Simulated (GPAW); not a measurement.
Consider Se on a S site in Ta2CS2.

```
Ta Se S C
1.0
     3.28676   -5.69284    0.00000
    -6.57353    0.00000    0.00000
     0.00000    0.00000   -8.82369
Ta Se S C
8 1 7 4
Cartesian
  -3.2964 -3.7911 -7.6529
  0.0116 -3.7901 -7.6531
  -4.9290 -0.9634 -7.6535
  -1.6427 -0.9501 -7.6526
  -1.6428 -4.7453 -1.1852
  1.6439 -4.7513 -1.1938
  -3.2808 -1.8960 -1.1938
  -0.0049 -1.8956 -1.1939
  -1.6417 -4.7471 -5.8550
  1.6441 -4.7458 -6.0242
  -3.2850 -1.8999 -6.0241
  0.0004 -1.8988 -6.0243
  -3.2857 -3.7967 -2.8137
  -0.0004 -3.7963 -2.8136
  -4.9296 -0.9491 -2.8135
  -1.6431 -0.9495 -2.8199
  -6.5716 -0.0006 -0.0037
  -3.2874 -0.0006 -0.0038
  -4.9292 -2.8477 -0.0126
  -1.6426 -2.8492 -0.0036
```

Absorber: atom 9, with 3 Ta at 2.62 Å (pyramidal; the defect atom itself). Method: GPAW, PBE, excited-electron core hole (neutral cell), 20-atom cell with 6.6 Å between holes, 3×3×2 k points, dipole transitions, Gaussian full width 2.33 eV up to 4 eV, rising linearly to 3.5 eV at 25 eV, without spin-orbit coupling.

Question: Where do the maxima of the Se K edge fall?

Main maxima up to 27 eV above the zero (height): 2.4 eV (1.31), 11.2 eV (1.41) and 24.6 eV (1.22). A K edge sees empty p states; the first features are Se p mixed into the empty d states of the Ta neighbours, and the broad ones above probably into the cations' higher empty bands. 

The Se K spectrum (energy from the lowest empty level; intensity scaled to a mean of 1 over the first 20 eV):

```
E (eV)  isotropic  ε ∥ x  ε ∥ z
  -2.0       0.02   0.02   0.01
  -1.0       0.14   0.16   0.10
   0.0       0.48   0.53   0.38
   1.0       0.92   1.01   0.73
   2.0       1.26   1.42   0.95
   3.0       1.23   1.28   1.12
   4.0       0.96   0.76   1.37
   5.0       0.93   0.57   1.64
   6.0       0.95   0.66   1.54
   7.0       0.96   0.79   1.30
   8.0       1.03   0.91   1.27
   9.0       1.17   1.08   1.34
  10.0       1.32   1.31   1.32
  11.0       1.41   1.50   1.24
  12.0       1.34   1.46   1.10
  13.0       1.13   1.22   0.95
  14.0       0.89   0.93   0.81
  15.0       0.72   0.73   0.68
  16.0       0.65   0.68   0.61
  17.0       0.68   0.72   0.60
  18.0       0.76   0.83   0.62
  19.0       0.87   0.98   0.66
  20.0       0.99   1.10   0.76
  21.0       1.04   1.08   0.96
  22.0       1.07   1.01   1.18
  23.0       1.12   1.04   1.29
  24.0       1.20   1.16   1.26
  25.0       1.21   1.24   1.15
  26.0       1.14   1.18   1.06
  27.0       1.03   1.04   1.01
```

The script folds with a Gaussian, whereas the core hole's own line is a Lorentzian, so the onset is too steep and the first peak too high. The cell shows no gap over 0.35 eV; the host's own band filling, the defect's levels or the functional may be the cause. In so small a cell the defects form an ordered array, and no site is far from one. The mesh is coarse (0.37 Å⁻¹ between points), so small maxima may be mesh ripples. Lifetime broadening is put in by hand, and intensities beyond about 20 eV depend on it and on the partial waves.

Measured cost of the runs behind these results (GPAW, PBE, Ta8C4SeS7, 20 atoms, k-mesh 3×3×2, cutoff 400 eV), all on 4 MPI ranks of AMD EPYC (Zen 3), shared host:

| run | spectrum's k-mesh | empty bands | core hole | wall time |
| --- | --- | --- | --- | --- |
| SCF | – | – | – | 2.4 min |
| core-level spectrum | 3×3×2 | 195 | XCH | 6.1 min |

[Banner, clock and machine lines of the logs are left out without a mark of their own.]

[Logs are printed without paths, hosts, clocks, repeated set-up lines and the standing remarks that a program may print on its own settings, such as how far it seeks lower states.]

[Hosts, paths, dates, database ids (printed as entryN), source tags and the programs' standing remarks are cut or masked in the printed files.]

[Lists of maxima count a maximum above −3 eV only where it reaches 4 % of the highest in the window and stands out from its surroundings by 2 % of it (1.5 % where it reaches 55 %); shoulders and weaker maxima are passed over, and of the rest the first, up to two pre-edge ones and the few strongest are named.]
